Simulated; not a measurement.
Computed results, one entry a study.

How settings change the result for amorphous Si (132 atoms). The cell holds 132 atoms: 132 Si. Cell: a = 13.966 Å, b = 13.966 Å, c = 13.966 Å, α = 90.0°, β = 90.0°, γ = 90.0°. 132 atoms (132 Si) placed at random at 2.26 g/cm^3, melted at 2500 K for 20 ps at fixed volume with the modified Tersoff potential (Kumagai, Izumi, Hara and Sakai, Comput. Mater. Sci. 39, 457 (2007)). Quenched from 2500 K to 300 K at 20 K/ps and fixed volume, held 5 ps. The density is a measured one. The calculation used Kohn-Sham DFT, PBE, PAW (set soft_2), plane waves (and 3 further levels or steps), with cutoff 420 eV, 1×1×1 k-mesh, Gaussian occupations, smearing width 0.025 eV, threads 4, repeats 1×1×1, PAW set soft 2 in one of its runs. The free energy per atom is -635.5514 eV/atom and the pressure is -0.4468 GPa. The r.m.s. force component is 0.4785 eV/Å and the spacing of highest filled and lowest empty level is 0.0747 eV. The wall time of the 4 DFT runs is 3.8 min. It took 6 runs, 4.9 min in all on 4 threads of AMD EPYC 7B13 (Zen 3), shared host (the runs of this entry). Changes of model move the forces as follows: functional PBEsol (3.6 %), functional LDA (7.2 %) and functional r2SCAN (500 eV) (14 %). No finished run tests a higher cutoff or a denser k-mesh on its own, so convergence there is open. The highest filled and lowest empty levels lie only 0.075 eV apart (at Γ alone), which on so few k-points needn't be a gap. One k-point samples the zone, so gaps and level spacings can miss the band edges. The pressure of a single frame lacks the kinetic term.

[Hosts, paths, dates, database ids (printed as entryN), source tags and the programs' standing remarks are cut or masked in the printed files.]
